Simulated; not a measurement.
# WSeS (model structure): what the settings do to the optical spectrum

Settings are changed, step by step, from a base run on WSeS (model structure). The structure is a model built here, which may or may not match a known phase.

Method: DFT, PBE, plane-wave PAW, default files, scalar-relativistic, independent-particle optical response without local fields.

### 1. Set-up

The cell holds 3 atoms: 1 W, 1 Se and 1 S. Cell: a = 3.273 Å, b = 3.273 Å, c = 30.288 Å, α = 90.0°, β = 90.0°, γ = 60.0°. The S of the upper face replaced by Se in a single layer of WS2. Vacuum lies along c. The height across the vacuum is the one that the program set for its solve, not the one typed.

### 2. Relaxation

The structure was built or cut out here, so it is relaxed before any spectrum is computed.

This step: DFT, PBE, plane-wave PAW, default files, scalar-relativistic, relaxation.

File input.yaml:

```yaml
crystal:
  lattice:
    - [3.27260484, 0.0, 0.0]
    - [1.63630242, 2.83415893, 0.0]
    - [0.0, 0.0, 19.130357]
  atoms:
    - { symbol: W, position: [0.33333333, 0.33333333, 0.4989817] }
    - { symbol: Se, position: [0.0, 0.0, 0.58478563] }
    - { symbol: S, position: [0.0, 0.0, 0.41521437] }
  periodic: [true, true, false]
kpoints:
  mp_grid: { grid: [9, 9, 1] }
scf:
  occupations: { method: fermi_dirac, width: 0.05 }
hamiltonian:
  xc: pbe
  pseudopotentials: { kind: paw }
output:
  forces: true
  stress: true
relax:
  f_tol: 0.02
  max_steps: 50
  cell: {}
```

Started as:

```console
dft run input.yaml --threads 4 --pin off --max-ram 8192MiB --backend cpu --events-out ev --progress --plain --runs-dir out
```

Numbers of over 12 decimals in the logs are rounded to 6 here.

The program printed:

```text
[...]
F+E_penalty+E_count = -16758.01820909 eV   max|allowed force component| = 7.135e-3 eV/Å   (the final SCF, on the basis selected at the relaxed cell)
  cell:  # Å, volume = 277.4427 Å³
    - [3.252270, 0, 0]
    - [1.626135, 2.816549, 0]
    - [0, 0, 30.287917]
  atoms:
    - { symbol: W, position: [0.333333, 0.333333, 0.313662] }
    - { symbol: Se, position: [-4.7729779775265075e-17, -7.093091557704896e-17, 0.370215] }
    - { symbol: S, position: [-4.7871352674490706e-17, -7.093091557704896e-17, 0.262904] }
[key lines of the parts left out:]
SCF converged after 7 iterations
Free energy (F): -16758.018209 eV
Fermi energy:    -4.571861 eV
P = ½ c Tr σ = 0.0090 N/m
```

The job ended after 7.1 s (4 threads of AMD EPYC 7R13 (Zen 3), shared host; peak memory 0.64 GiB; 25 s of CPU time).

With the open boundary the program solves in a cell lengthened to 30.3 Å along the normal; volumes below are of that cell.

Step by step:

| step | energy less that of the first step (eV) | largest force component (eV/Å) | volume (Å³) |
| --- | --- | --- | --- |
| 1 | 0.0000 | 1.9869 | 280.92 |
| 2 | -0.0439 | 1.2102 | 276.93 |
| 3 | -0.0715 | 0.0499 | 278.03 |
| 4 | -0.0716 | 0.0072 | 277.44 |
| 5* | -0.0715 | 0.0071 | 277.44 |

Relaxation steps marked * repeat the geometry before them on a plane-wave basis chosen anew for their cell, so energy and pressure can jump there.

Forces are held to the 6 operations that the run works with; a distortion that breaks them can't arise in this run.

| cell as run | before | after | change |
| --- | --- | --- | --- |
| a (Å) | 3.273 | 3.252 | -0.6 % |
| b (Å) | 3.273 | 3.252 | -0.6 % |

The atoms that moved most (Å, along periodic axes as changes of fractional coordinates times the final cell, across vacuum about the mean position):

| atom | dx | dy | dz | length |
| --- | --- | --- | --- | --- |
| W1 | 0.000 | 0.000 | -0.046 | 0.046 |
| Se2 | 0.000 | 0.000 | 0.026 | 0.026 |
| S3 | 0.000 | 0.000 | 0.020 | 0.020 |

Final coordinates:

```
W Se S
1.0
     3.25227    0.00000    0.00000
     1.62614    2.81655    0.00000
     0.00000    0.00000   30.28792
W Se S
1 1 1
Direct
  0.33333 0.33333 0.31366
  0.00000 0.00000 0.37022
  0.00000 0.00000 0.26290
```

The relaxation ends with a largest force component of 0.0071 eV/Å.

### 3. Spectrum

With the density converged, the vertical transitions are summed over the zone.

This step: DFT, PBE, plane-wave PAW, default files, scalar-relativistic, independent-particle optical response without local fields.

File input.yaml:

```yaml
crystal:
  lattice:
    - [3.2522701324, 0.0, 0.0]
    - [1.6261350662, 2.8165485546, 0.0]
    - [0.0, 0.0, 30.2879174815]
  atoms:
    - { symbol: W, position: [0.3333333333, 0.3333333333, 0.3136624717] }
    - { symbol: Se, position: [0.0, 0.0, 0.3702151274] }
    - { symbol: S, position: [0.0, 0.0, 0.2629043999] }
  periodic: [true, true, false]
kpoints:
  mp_grid: { grid: [9, 9, 1] }
scf:
  occupations: { method: fixed }
hamiltonian:
  xc: pbe
  pseudopotentials: { kind: paw }
output:
  optics:
    e_range: [0, 15]
    de: 0.05
    sigma: 0.1
    nscf_kmesh: { grid: [18, 18, 1] }
    bands: { spectra_wanted_up_to: 15 }
```

The program printed:

```text
[...]
Crystal: 3 atoms, lattice volume = 277.443 Å³
Basis set: ecut = 420 eV, 5525 PW (Γ)
Bands: 22, of which v1, the nominal top of the filled ones, is band 18 counted from 1 (17 counted from 0)
[...]
k-points: 12 of 81 (time reversal used)
[...]
SCF 1 converged in 12 iterations: F = -16758.018215 eV  dr2 = 1.73e-12
[...]
SCF converged after 12 iterations
Free energy (F): -16758.018215 eV
[...]
Fermi energy:    -5.423929 eV
[...]
(head of the table of spectra)
# eps_inf(xx yy zz) = 3.965146 3.965146 2.564319
# eps_inf_bands = all
# eps_inf_summed_bands(xx yy zz) = 3.952633 3.952633 2.552819
# eps_inf_completed(xx yy zz) = 3.965146 3.965146 2.564319
# k_sum = mesh_cells
# eps2_relative_error = 0.0011
# eps_inf_relative_error = 0.0038
# f_sum_n_eff(xx yy zz) = 22.383480 22.383480 22.591990 of n_electrons = 36.000000
# f_sum_n_eff_momentum_only(xx yy zz) = 21.437190 21.437190 21.609821
# n_bands = 69
# n_bands_set_by = photon_energy
# valid_up_to_ev = 21.864856
# evaluated_top_ev = 99.500000
# all_electron_strengths = true
# band_completion = completed
# lanczos_steps = 7
# wanted_up_to_ev = 15.000000
# change_inside_cells = 0.0002 (estimated)
```

Wall time 42 s (4 threads); peak memory 1.5 GiB.

Read-outs, printed or worked out from the files:

| Item | Value |
| --- | --- |
| static polarisability along x | 7.147 Å |
| onset (0.5 % absorbance, or the direct gap if higher) | 1.698 eV |
| strongest absorbance peak | 4.019 eV |
| peak absorbance | 20.61 % |
| least direct gap on the mesh | 1.698 eV |
| bands summed | 69 |
| spectra valid up to | 21.86 eV |
| program's estimate of the k-sum error in Im epsilon | 0.11 % |
| electrons in the f-sum | 22.38 |

The absorbance of the free sheet, E ∥ x or y has structure finer than the step of the table below, so its rows give means over 0.25 eV, whole bins alone (the curve runs from 0 to 15 eV). Peaks (eV: height): 3.050: 20.4, 4.000: 20.6, 5.350: 17.9, 6.400: 18.9, 7.050: 18.1, 8.200: 11.2, 10.900: 14.9.

Table of absorbance of the free sheet, E ∥ x or y by photon energy; means over each step:

photon energy (eV), absorbance of the free sheet, E ∥ x or y (%) and a bar:
```
     1.25        0.0 
     1.50        0.1 
     1.75        3.0 #####
     2.00        4.3 #######
     2.25        4.6 #######
     2.50       12.7 ###################
     2.75       16.3 #########################
     3.00       18.2 ############################
     3.25       16.4 #########################
     3.50       15.3 #######################
     3.75       14.4 ######################
     4.00       19.7 ##############################
     4.25       17.7 ###########################
     4.50       17.0 ##########################
     4.75       13.9 #####################
     5.00       13.0 ####################
     5.25       16.9 ##########################
     5.50       16.3 #########################
     5.75       15.9 ########################
     6.00       15.0 #######################
     6.25       15.6 ########################
     6.50       17.1 ##########################
     6.75       14.0 #####################
     7.00       16.5 #########################
     7.25       10.3 ################
     7.50        8.3 #############
     7.75        9.9 ###############
     8.00       10.4 ################
     8.25       10.9 #################
     8.50        8.8 #############
     8.75        8.6 #############
     9.00        9.8 ###############
     9.25       11.4 #################
     9.50       11.5 #################
     9.75       11.9 ##################
    10.00       12.2 ###################
    10.25       12.4 ###################
    10.50       13.1 ####################
    10.75       14.4 ######################
    11.00       14.0 #####################
    11.25       12.4 ###################
    11.50       11.5 #################
    11.75       11.4 #################
    12.00       10.2 ###############
    12.25       10.2 ###############
    12.50       11.2 #################
    12.75       10.6 ################
    13.00        9.6 ###############
    13.25        8.1 ############
    13.50        8.0 ############
    13.75        7.2 ###########
    14.00        7.8 ############
    14.25        8.5 #############
    14.50        7.3 ###########
    14.75        6.5 ##########
```

### 4. Spin-orbit coupling

Spin-orbit coupling splits p, d and f bands, most on heavy atoms, and doubles the states to solve for.

This step: DFT, PBE, plane-wave PAW, default files, with spin-orbit coupling, independent-particle optical response without local fields.

input.yaml: that of step 3 with these lines changed.

```diff
@@ -16,3 +16,6 @@
   xc: pbe
-  pseudopotentials: { kind: paw }
+  pseudopotentials: { kind: paw_fr }
+magnetization:
+  noncollinear: true
+  spin_orbit: true
 output:
```

The program printed:

```text
[...]
Crystal: 3 atoms, lattice volume = 277.443 Å³
Basis set: ecut = 420 eV, 5525 PW (Γ)
Bands: 44, of which v1, the nominal top of the filled ones, is band 36 counted from 1 (35 counted from 0)
[...]
k-points: 12 of 81 (time reversal used)
[...]
SCF 1 converged in 15 iterations: F = -16782.785028 eV  dr2 = 4.53e-12
[...]
SCF converged after 15 iterations
Magnetization: |M| = 0.0000 μB,  M = (+0.0000, +0.0000, +0.0000) μB
[...]
Free energy (F): -16782.785028 eV
[...]
Fermi energy:    -5.187826 eV
[...]
(head of the table of spectra)
# eps_inf(xx yy zz) = 4.003927 4.003927 2.568205
# eps_inf_bands = all
# eps_inf_summed_bands(xx yy zz) = 3.991508 3.991508 2.556782
# eps_inf_completed(xx yy zz) = 4.003927 4.003927 2.568205
# k_sum = mesh_cells
# eps2_relative_error = 0.0006
# eps_inf_relative_error = 0.0038
# f_sum_n_eff(xx yy zz) = 22.390670 22.390670 22.597173 of n_electrons = 36.000000
# f_sum_n_eff_momentum_only(xx yy zz) = 21.492912 21.492912 21.665018
# n_bands = 139
# n_bands_set_by = photon_energy
# valid_up_to_ev = 21.884706
# evaluated_top_ev = 99.350000
# all_electron_strengths = true
# band_completion = completed
# lanczos_steps = 7
# wanted_up_to_ev = 15.000000
# change_inside_cells = 0.0002 (estimated)
```

It took 5.4 min on 4 threads; peak memory 3.1 GiB; 20 min of CPU time.

Read-outs, printed or worked out from the files:

| Property | Result |
| --- | --- |
| static polarisability along x | 7.240 Å |
| onset (0.5 % absorbance, or the direct gap if higher) | 1.429 eV |
| strongest absorbance peak | 3.920 eV |
| peak absorbance | 18.95 % |
| least direct gap on the mesh | 1.429 eV |
| bands summed | 139 |
| spectra valid up to | 21.88 eV |
| program's estimate of the k-sum error in Im epsilon | 0.06 % |
| electrons in the f-sum | 22.39 |

The absorbance of the free sheet has structure finer than the step of the table below, so its rows give means over 0.5 eV, whole bins alone (the curve runs from 0 to 15 eV). Peaks (eV: height): base run 3.05: 20.4, 4.00: 20.6, 5.35: 17.9, 6.40: 18.9, 7.05: 18.1, 8.20: 11.2, 10.90: 14.9; spin-orbit coupling 3.10: 18.0, 3.90: 18.9, 5.40: 17.5, 7.05: 16.7, 8.15: 11.6, 10.80: 14.3.

The runs together. Table of absorbance of the free sheet by photon energy; means over each step:

| photon energy (eV) | base run (%) | spin-orbit coupling (%) |
| --- | --- | --- |
| 1.0 | 0 | 1.8e-4 |
| 1.5 | 0.555 | 1.26 |
| 2.0 | 4.24 | 3.98 |
| 2.5 | 11.8 | 12.7 |
| 3.0 | 17.3 | 16.5 |
| 3.5 | 14.8 | 14.9 |
| 4.0 | 18.5 | 16.9 |
| 4.5 | 16.5 | 16.2 |
| 5.0 | 13.8 | 14.7 |
| 5.5 | 16.6 | 16.4 |
| 6.0 | 15.0 | 15.2 |
| 6.5 | 16.3 | 16.2 |
| 7.0 | 14.9 | 14.6 |
| 7.5 | 8.64 | 9.32 |
| 8.0 | 10.5 | 10.8 |
| 8.5 | 9.12 | 9.24 |
| 9.0 | 9.97 | 9.80 |
| 9.5 | 11.5 | 11.8 |
| 10.0 | 12.2 | 12.4 |
| 10.5 | 13.2 | 13.1 |
| 11.0 | 13.8 | 13.5 |
| 11.5 | 11.7 | 11.8 |
| 12.0 | 10.5 | 10.4 |
| 12.5 | 10.8 | 10.6 |
| 13.0 | 9.41 | 9.61 |
| 13.5 | 7.84 | 7.81 |
| 14.0 | 7.86 | 7.76 |
| 14.5 | 7.33 | 7.44 |

The static polarisability goes from 7.15 to 7.24 Å, the least direct gap goes from 1.70 to 1.43 eV, the onset goes from 1.70 to 1.43 eV and the strongest peak goes from 4.02 to 3.92 eV, at 7.7 times the base run's time.

### 5. Line width, 0.3 eV

Only the lines' width or shape changes, not the transitions.

This step: DFT, PBE, plane-wave PAW, default files, scalar-relativistic, independent-particle optical response without local fields.

input.yaml: that of step 4 with these lines changed.

```diff
@@ -16,6 +16,3 @@
   xc: pbe
-  pseudopotentials: { kind: paw_fr }
-magnetization:
-  noncollinear: true
-  spin_orbit: true
+  pseudopotentials: { kind: paw }
 output:
@@ -24,3 +21,3 @@
     de: 0.05
-    sigma: 0.1
+    sigma: 0.3
     nscf_kmesh: { grid: [18, 18, 1] }
```

The program printed:

```text
[...]
Crystal: 3 atoms, lattice volume = 277.443 Å³
Basis set: ecut = 420 eV, 5525 PW (Γ)
Bands: 22, of which v1, the nominal top of the filled ones, is band 18 counted from 1 (17 counted from 0)
[...]
k-points: 12 of 81 (time reversal used)
[...]
SCF 1 converged in 12 iterations: F = -16758.018215 eV  dr2 = 1.73e-12
[...]
SCF converged after 12 iterations
Free energy (F): -16758.018215 eV
[...]
Fermi energy:    -5.423929 eV
[...]
(head of the table of spectra)
# eps_inf(xx yy zz) = 3.976387 3.976387 2.566097
# eps_inf_bands = all
# eps_inf_summed_bands(xx yy zz) = 3.964667 3.964667 2.555350
# eps_inf_completed(xx yy zz) = 3.976387 3.976387 2.566097
# k_sum = mesh_cells
# eps2_relative_error = 0.0072
# eps_inf_relative_error = 0.0039
# f_sum_n_eff(xx yy zz) = 22.539426 22.539426 22.747026 of n_electrons = 36.000000
# f_sum_n_eff_momentum_only(xx yy zz) = 21.545302 21.545302 21.714641
# n_bands = 73
# n_bands_set_by = photon_energy
# valid_up_to_ev = 22.377133
# evaluated_top_ev = 100.800000
# all_electron_strengths = true
# band_completion = completed
# lanczos_steps = 6
# wanted_up_to_ev = 15.000000
# change_inside_cells = 0.0003 (estimated)
```

Run time: 39 s. Hardware: 4 threads; peak memory 1.4 GiB; 2.5 min of CPU time.

Numbers from this step:

| Property | Result |
| --- | --- |
| static polarisability along x | 7.174 Å |
| onset (0.5 % absorbance, or the direct gap if higher) | 1.698 eV |
| strongest absorbance peak | 4.115 eV |
| peak absorbance | 18.38 % |
| least direct gap on the mesh | 1.698 eV |
| bands summed | 73 |
| spectra valid up to | 22.38 eV |
| program's estimate of the k-sum error in Im epsilon | 0.72 % |
| electrons in the f-sum | 22.54 |

The absorbance of the free sheet has structure finer than the step of the table below, so its rows give means over 0.5 eV, whole bins alone (the curve runs from 0 to 15 eV). Peaks (eV: height): base run 3.05: 20.4, 4.00: 20.6, 5.35: 17.9, 6.40: 18.9, 7.05: 18.1, 8.20: 11.2, 10.90: 14.9; line width, 0.3 eV 4.10: 18.4, 5.45: 16.4, 10.85: 14.1.

The runs together. Absorbance of the free sheet against photon energy; means over each step:

| photon energy (eV) | base run (%) | line width, 0.3 eV (%) |
| --- | --- | --- |
| 0.5 | 0 | 0 |
| 1.0 | 0 | 0.00960 |
| 1.5 | 0.555 | 0.925 |
| 2.0 | 4.24 | 4.19 |
| 2.5 | 11.8 | 11.4 |
| 3.0 | 17.3 | 17.0 |
| 3.5 | 14.8 | 15.8 |
| 4.0 | 18.5 | 17.7 |
| 4.5 | 16.5 | 16.5 |
| 5.0 | 13.8 | 14.6 |
| 5.5 | 16.6 | 16.2 |
| 6.0 | 15.0 | 15.5 |
| 6.5 | 16.3 | 15.9 |
| 7.0 | 14.9 | 14.1 |
| 7.5 | 8.64 | 9.80 |
| 8.0 | 10.5 | 10.2 |
| 8.5 | 9.12 | 9.43 |
| 9.0 | 9.97 | 9.96 |
| 9.5 | 11.5 | 11.5 |
| 10.0 | 12.2 | 12.2 |
| 10.5 | 13.2 | 13.2 |
| 11.0 | 13.8 | 13.6 |
| 11.5 | 11.7 | 11.8 |
| 12.0 | 10.5 | 10.6 |
| 12.5 | 10.8 | 10.7 |
| 13.0 | 9.41 | 9.49 |
| 13.5 | 7.84 | 7.91 |
| 14.0 | 7.86 | 7.82 |
| 14.5 | 7.33 | 7.36 |

The static polarisability goes from 7.15 to 7.17 Å, the least direct gap stays at 1.70 eV, the onset stays at 1.70 eV and the strongest peak goes from 4.02 to 4.11 eV, at about the same cost.

### 6. Another setting tried

In this try the input is made faulty on purpose, to show what that does.

input.yaml: that of step 5 with these lines changed.

```diff
@@ -14,2 +14,3 @@
   occupations: { method: fixed }
+  max_iter: 60
 hamiltonian:
@@ -21,4 +22,5 @@
     de: 0.05
-    sigma: 0.3
+    sigma: 0.1
     nscf_kmesh: { grid: [18, 18, 1] }
     bands: { spectra_wanted_up_to: 15 }
+    nbands: true
```

The program printed:

```text
Error: YAML parse error: error: line 26 column 5: unknown field `nbands`, expected one of e_range, de, sigma, scheme, scissors, drude_damping, nscf_kmesh, kdotp_interpolation, bands, direct_gap_floor, off_mesh_gap_check, smearing_carriers
  --> <input>:26:5
   |
24 |     nscf_kmesh: { grid: [18, 18, 1] }
25 |     bands: { spectra_wanted_up_to: 15 }
26 |     nbands: true
   |     ^ unknown field `nbands`, expected one of e_range, de, sigma, scheme, scissors, drude_damping, nscf_kmesh, kdotp_interpolation, bands, direct_gap_floor, off_mesh_gap_check, smearing_carriers
```

It took 0.03 s on 4 threads; peak memory 0.032 GiB.

The run ended with an error.

The program's message: “Error: YAML parse error: error: line 26 column 5: unknown field `nbands`, expected one of e_range, de, sigma, scheme, scissors, drude_damping, nscf_kmesh, kdotp_interpolation, bands, direct_gap_floor, …”

The change that led to it: output.optics.nbands = true.

The base run's input doesn't have this fault.

(Continued in part 2 of 2.)

[Logs are printed without paths, hosts, clocks, repeated set-up lines and the standing remarks that a program may print on its own settings, such as how far it seeks lower states.]

[Hosts, paths, dates, database ids (printed as entryN), source tags and the programs' standing remarks are cut or masked in the printed files.]
